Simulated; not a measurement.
## Optical spectrum of SrBiClO2 (model structure), level by level

Aim: to see which settings the spectrum of SrBiClO2 (model structure) depends on, and what each costs. The structure is a model built here, which may or may not match a known phase.

Method: DFT, PBE, plane-wave PAW, default files, scalar-relativistic, independent-particle optical response without local fields.

### Step 1. Set-up

The cell holds 5 atoms: 1 Bi, 1 Sr, 1 Cl and 2 O. Cell: a = 5.619 Å, b = 8.884 Å, c = 32.054 Å, α = 90.0°, β = 90.0°, γ = 18.4°. All Ba replaced by Sr in a single layer of BaBiClO2. Vacuum lies along c. The height across the vacuum is the one that the program set for its solve, not the one typed.

### Step 2. Relaxation

Spectra hang on bond lengths, so the cell is first brought to its minimum.

This step: DFT, PBE, plane-wave PAW, default files, scalar-relativistic, relaxation.

Input file input.yaml:

```yaml
crystal:
  lattice:
    - [5.61868564, 0.0, 0.0]
    - [8.42802845, 2.80934282, 0.0]
    - [0.0, 0.0, 20.25540317]
  atoms:
    - { symbol: Bi, position: [0.0, 0.0, 0.39812349] }
    - { symbol: Sr, position: [0.5, 0.0, 0.52331629] }
    - { symbol: Cl, position: [0.0, 0.0, 0.60187651] }
    - { symbol: O, position: [0.5, 0.5, 0.44357986] }
    - { symbol: O, position: [0.0, 0.5, 0.44357986] }
  periodic: [true, true, false]
kpoints:
  mp_grid: { grid: [15, 15, 1] }
scf:
  occupations: { method: fermi_dirac, width: 0.05 }
hamiltonian:
  xc: pbe
  pseudopotentials: { kind: paw }
output:
  forces: true
  stress: true
relax:
  f_tol: 0.02
  max_steps: 50
  cell: {}
```

Started as:

```sh
dft run input.yaml --threads 4 --pin off --max-ram 8192MiB --backend cpu --events-out ev --progress --plain --runs-dir out
```

Numbers of over 12 decimals in the logs are rounded to 6 here.

The program printed:

```text
[...]
cell:  # Å, volume = 512.8526 Å³
    - [5.656774, 1.0067792377022818e-8, 0]
    - [8.485161, 2.828387, 0]
    - [0, 0, 32.054199]
  atoms:
    - { symbol: Bi, position: [0, 0, 0.254137] }
    - { symbol: Sr, position: [0.5, 0, 0.332671] }
    - { symbol: Cl, position: [0, 0, 0.370254] }
    - { symbol: O, position: [0.500000, 0.5, 0.283072] }
    - { symbol: O, position: [1.1102230246251565e-16, 0.5, 0.283072] }
[key lines of the parts left out:]
SCF converged after 7 iterations
Free energy (F): -18159.747501 eV
Fermi energy:    -4.739727 eV
P = ½ c Tr σ = 0.0322 N/m
```

The job ended after 34 s (4 threads of AMD EPYC 9R45, shared host; peak memory 1 GiB).

With the open boundary the program solves in a cell lengthened to 32.1 Å along the normal; volumes below are of that cell.

The steps of the relaxation:

```
step  energy less that of the first step (eV)  largest force component (eV/Å)  volume (Å³)
   1                                   0.0000                          0.9872       505.97
   2                                  -0.1608                          0.3425       506.92
   3                                  -0.1947                          0.0542       512.13
   4                                  -0.1952                          0.0070       512.32
  5*                                  -0.1975                          0.0071       512.32
   6                                  -0.1974                          0.0012       512.85
  7*                                  -0.1975                          0.0012       512.85
```

Relaxation steps marked * repeat the geometry before them on a plane-wave basis chosen anew for their cell, so energy and pressure can jump there.

Forces are held to the 8 operations that the run works with; a distortion that breaks them can't arise in this run.

```
cell as run  before  after  change
      a (Å)   5.619  5.657  +0.7 %
      b (Å)   8.884  8.944  +0.7 %
```

The atoms that moved most (Å, along periodic axes as changes of fractional coordinates times the final cell, across vacuum about the mean position):

```
atom     dx     dy      dz  length
 Cl3  0.000  0.000  -0.323   0.323
  O4  0.000  0.000   0.089   0.089
  O5  0.000  0.000   0.089   0.089
 Bi1  0.000  0.000   0.082   0.082
 Sr2  0.000  0.000   0.064   0.064
```

The relaxed structure:

```xyz
5
Lattice="5.6568 0.0000 0.0000 8.4852 2.8284 0.0000 0.0000 0.0000 32.0542" Properties=species:S:1:pos:R:3
Bi    0.0000    0.0000    8.1462
Sr    2.8284    0.0000   10.6635
Cl    0.0000    0.0000   11.8682
O     7.0710    1.4142    9.0736
O     4.2426    1.4142    9.0736
```

The relaxation ends with a largest force component of 0.0012 eV/Å.

### Step 3. Spectrum

With the density converged, the vertical transitions are summed over the zone.

This step: DFT, PBE, plane-wave PAW, default files, scalar-relativistic, independent-particle optical response without local fields.

Input file input.yaml:

```yaml
crystal:
  lattice:
    - [5.6567740252, 1.01e-08, 0.0]
    - [8.4851610328, 2.8283870277, 0.0]
    - [0.0, 0.0, 32.0541991344]
  atoms:
    - { symbol: Bi, position: [0.0, 0.0, 0.2541370684] }
    - { symbol: Sr, position: [0.5, 0.0, 0.3326709727] }
    - { symbol: Cl, position: [0.0, 0.0, 0.3702543255] }
    - { symbol: O, position: [0.5, 0.5, 0.2830720502] }
    - { symbol: O, position: [0.0, 0.5, 0.2830720502] }
  periodic: [true, true, false]
kpoints:
  mp_grid: { grid: [15, 15, 1] }
scf:
  occupations: { method: fixed }
hamiltonian:
  xc: pbe
  pseudopotentials: { kind: paw }
output:
  optics:
    e_range: [0, 20]
    de: 0.05
    sigma: 0.1
    nscf_kmesh: { grid: [20, 20, 1] }
    bands: { spectra_wanted_up_to: 20 }
```

The program printed:

```text
[...]
Crystal: 5 atoms, lattice volume = 512.853 Å³
Basis set: ecut = 420 eV, 10043 PW (Γ), FFT grids on a1−a2, 2a1−a2, a3
Bands: 27, of which v1, the nominal top of the filled ones, is band 22 counted from 1 (21 counted from 0)
[...]
k-points: 36 of 225
[...]
SCF 1 converged in 11 iterations: F = -18159.747575 eV  dr2 = 7.52e-12
[...]
SCF converged after 11 iterations
Free energy (F): -18159.747575 eV
[...]
Fermi energy:    -5.297952 eV
[...]
(head of the table of spectra)
# eps_inf(xx yy zz) = 1.850522 1.850522 1.620191
# eps_inf_bands = all
# eps_inf_summed_bands(xx yy zz) = 1.839091 1.839091 1.608231
# eps_inf_completed(xx yy zz) = 1.850522 1.850522 1.620191
# k_sum = mesh_cells
# eps2_relative_error = 0.0051
# eps_inf_relative_error = 0.0045
# f_sum_n_eff(xx yy zz) = 33.771977 33.771977 33.498879 of n_electrons = 44.000000
# f_sum_n_eff_momentum_only(xx yy zz) = 30.652866 30.652866 30.594972
# n_bands = 167
# n_bands_set_by = photon_energy
# valid_up_to_ev = 28.310097
# evaluated_top_ev = 63.000000
# all_electron_strengths = true
# band_completion = completed
# lanczos_steps = 5
# wanted_up_to_ev = 20.000000
# change_inside_cells = 0.0001 (estimated)
```

The job ended after 2.7 min (4 threads; peak memory 3.8 GiB; 10 min of CPU time).

Numbers from this step:

```
static polarisability along x                         : 2.170 Å
onset (0.5 % absorbance, or the direct gap if higher) : 1.681 eV
strongest absorbance peak                             : 9.104 eV
peak absorbance                                       : 13.39 %
least direct gap on the mesh                          : 1.532 eV
bands summed                                          : 167
spectra valid up to                                   : 28.31 eV
program's estimate of the k-sum error in Im epsilon   : 0.51 %
electrons in the f-sum                                : 33.77
```

The absorbance of the free sheet, E ∥ x or y has structure finer than the step of the table below, so its rows give means over 0.5 eV, whole bins alone (the curve runs from 0 to 20 eV). Peaks (eV: height): 4.40: 7.40, 4.75: 7.34, 5.55: 11.1, 7.60: 10.3, 9.10: 13.4, 14.35: 8.83, 17.45: 6.63.

The absorbance of the free sheet, E ∥ x or y by photon energy; means over each step:

photon energy (eV), absorbance of the free sheet, E ∥ x or y (%) and a bar:
```
      1.0        0.0 
      1.5        0.2 #
      2.0        0.9 ##
      2.5        0.7 ##
      3.0        0.6 ##
      3.5        1.2 ###
      4.0        4.2 ###########
      4.5        6.6 ##################
      5.0        6.9 ##################
      5.5       10.1 ###########################
      6.0        9.3 #########################
      6.5        8.4 ######################
      7.0        8.0 #####################
      7.5        8.9 ########################
      8.0        9.3 #########################
      8.5        9.4 #########################
      9.0       11.2 ##############################
      9.5        9.8 ##########################
     10.0        8.0 #####################
     10.5        7.3 ####################
     11.0        5.8 ################
     11.5        5.8 ################
     12.0        5.5 ###############
     12.5        6.1 ################
     13.0        5.9 ################
     13.5        6.5 #################
     14.0        7.5 ####################
     14.5        7.8 #####################
     15.0        6.8 ##################
     15.5        6.0 ################
     16.0        5.2 ##############
     16.5        5.4 ##############
     17.0        5.9 ################
     17.5        6.3 #################
     18.0        5.7 ###############
     18.5        4.5 ############
     19.0        3.7 ##########
     19.5        3.6 ##########
```

### Step 4. Functional PBEsol

The cell stays as it is, so only the potential changes with the functional.

This step: DFT, PBEsol, plane-wave PAW, default files, scalar-relativistic, independent-particle optical response without local fields.

input.yaml, as its differences from that of step 3:

```diff
@@ -17,3 +17,3 @@
 hamiltonian:
-  xc: pbe
+  xc: pbesol
   pseudopotentials: { kind: paw }
```

The program printed:

```text
[...]
Crystal: 5 atoms, lattice volume = 512.853 Å³
Basis set: ecut = 420 eV, 10043 PW (Γ), FFT grids on a1−a2, 2a1−a2, a3
Bands: 27, of which v1, the nominal top of the filled ones, is band 22 counted from 1 (21 counted from 0)
[...]
k-points: 36 of 225
[...]
SCF 1 converged in 12 iterations: F = -17921.285991 eV  dr2 = 1.02e-12
[...]
SCF converged after 12 iterations
Free energy (F): -17921.285991 eV
[...]
Fermi energy:    -5.337265 eV
[...]
(head of the table of spectra)
# eps_inf(xx yy zz) = 1.866244 1.866244 1.622972
# eps_inf_bands = all
# eps_inf_summed_bands(xx yy zz) = 1.854940 1.854940 1.611124
# eps_inf_completed(xx yy zz) = 1.866244 1.866244 1.622972
# k_sum = mesh_cells
# eps2_relative_error = 0.0053
# eps_inf_relative_error = 0.0044
# f_sum_n_eff(xx yy zz) = 33.875717 33.875717 33.584903 of n_electrons = 44.000000
# f_sum_n_eff_momentum_only(xx yy zz) = 30.763085 30.763085 30.702629
# n_bands = 167
# n_bands_set_by = photon_energy
# valid_up_to_ev = 28.328719
# evaluated_top_ev = 62.900000
# all_electron_strengths = true
# band_completion = completed
# lanczos_steps = 5
# wanted_up_to_ev = 20.000000
# change_inside_cells = 0.0001 (estimated)
```

Wall time 2.7 min (4 threads); peak memory 3.8 GiB.

Numbers from this step:

| Property | Result |
| --- | --- |
| static polarisability along x | 2.210 Å |
| onset (0.5 % absorbance, or the direct gap if higher) | 1.687 eV |
| strongest absorbance peak | 9.033 eV |
| peak absorbance | 13.50 % |
| least direct gap on the mesh | 1.529 eV |
| spectra valid up to | 28.33 eV |
| program's estimate of the k-sum error in Im epsilon | 0.53 % |
| electrons in the f-sum | 33.88 |

The absorbance of the free sheet has structure finer than the step of the table below, so its rows give means over 0.5 eV, whole bins alone (the curve runs from 0 to 20 eV). Peaks (eV: height): base run 4.40: 7.40, 4.75: 7.34, 5.55: 11.1, 7.60: 10.3, 9.10: 13.4, 14.35: 8.83, 17.45: 6.63; functional PBEsol 4.70: 7.82, 5.55: 11.6, 7.60: 10.9, 9.05: 13.5, 14.40: 8.64.

The runs together. Absorbance of the free sheet against photon energy; means over each step:

```
photon energy (eV)  base run (%)  functional PBEsol (%)
               1.0             0                      0
               1.5         0.188                  0.184
               2.0         0.876                  0.885
               2.5         0.745                  0.791
               3.0         0.623                  0.684
               3.5          1.17                   1.27
               4.0          4.18                   4.32
               4.5          6.57                   6.79
               5.0          6.92                   6.58
               5.5          10.1                   10.2
               6.0          9.33                   9.56
               6.5          8.41                   8.97
               7.0          8.04                   8.26
               7.5          8.90                   9.39
               8.0          9.32                   9.76
               8.5          9.36                   9.31
               9.0          11.2                   11.5
               9.5          9.80                   9.55
              10.0          8.04                   7.91
              10.5          7.34                   7.33
              11.0          5.83                   5.73
              11.5          5.83                   5.79
              12.0          5.46                   5.55
              12.5          6.08                   6.26
              13.0          5.93                   6.05
              13.5          6.47                   6.57
              14.0          7.52                   7.57
              14.5          7.82                   7.93
              15.0          6.76                   6.41
              15.5          5.97                   5.87
              16.0          5.21                   5.18
              16.5          5.39                   5.51
              17.0          5.91                   5.95
              17.5          6.33                   6.33
              18.0          5.75                   5.57
              18.5          4.45                   4.18
              19.0          3.72                   3.64
              19.5          3.62                   3.69
```

The static polarisability goes from 2.17 to 2.21 Å, the least direct gap stays at 1.53 eV, the onset goes from 1.68 to 1.69 eV and the strongest peak goes from 9.10 to 9.03 eV, at about the same cost.

### Step 5. Summary of results

| Item | Value |
| --- | --- |
| static polarisability along x | 2.17 Å |
| onset (0.5 % absorbance, or the direct gap if higher) | 1.68 eV |
| strongest absorbance peak | 9.10 eV |
| peak absorbance | 13.4 % |

In words: The static polarisability moves in “functional PBEsol” (+2 %). In the base run the highest peak of the absorbance is 13.4 % of normally incident light, at 9.10 eV (E ∥ x, up to 20 eV). Excitons and phonon-assisted transitions are missing, and so are local fields; PBE gaps are as a rule too small, which pulls the onset down and the polarisability up, while the missing spin-orbit coupling works the other way with such heavy atoms. In the base run ε includes the program's bounded estimate of what the bands above those summed add. Spin-orbit coupling is left out although heavy atoms are present. In the base run the cell is 32.1 Å high, and the in-plane polarisability is (ε − 1) times that height over 4π; a run in another cell uses its own height.

[Logs are printed without paths, hosts, clocks, repeated set-up lines and the standing remarks that a program may print on its own settings, such as how far it seeks lower states.]

[Hosts, paths, dates, database ids (printed as entryN), source tags and the programs' standing remarks are cut or masked in the printed files.]
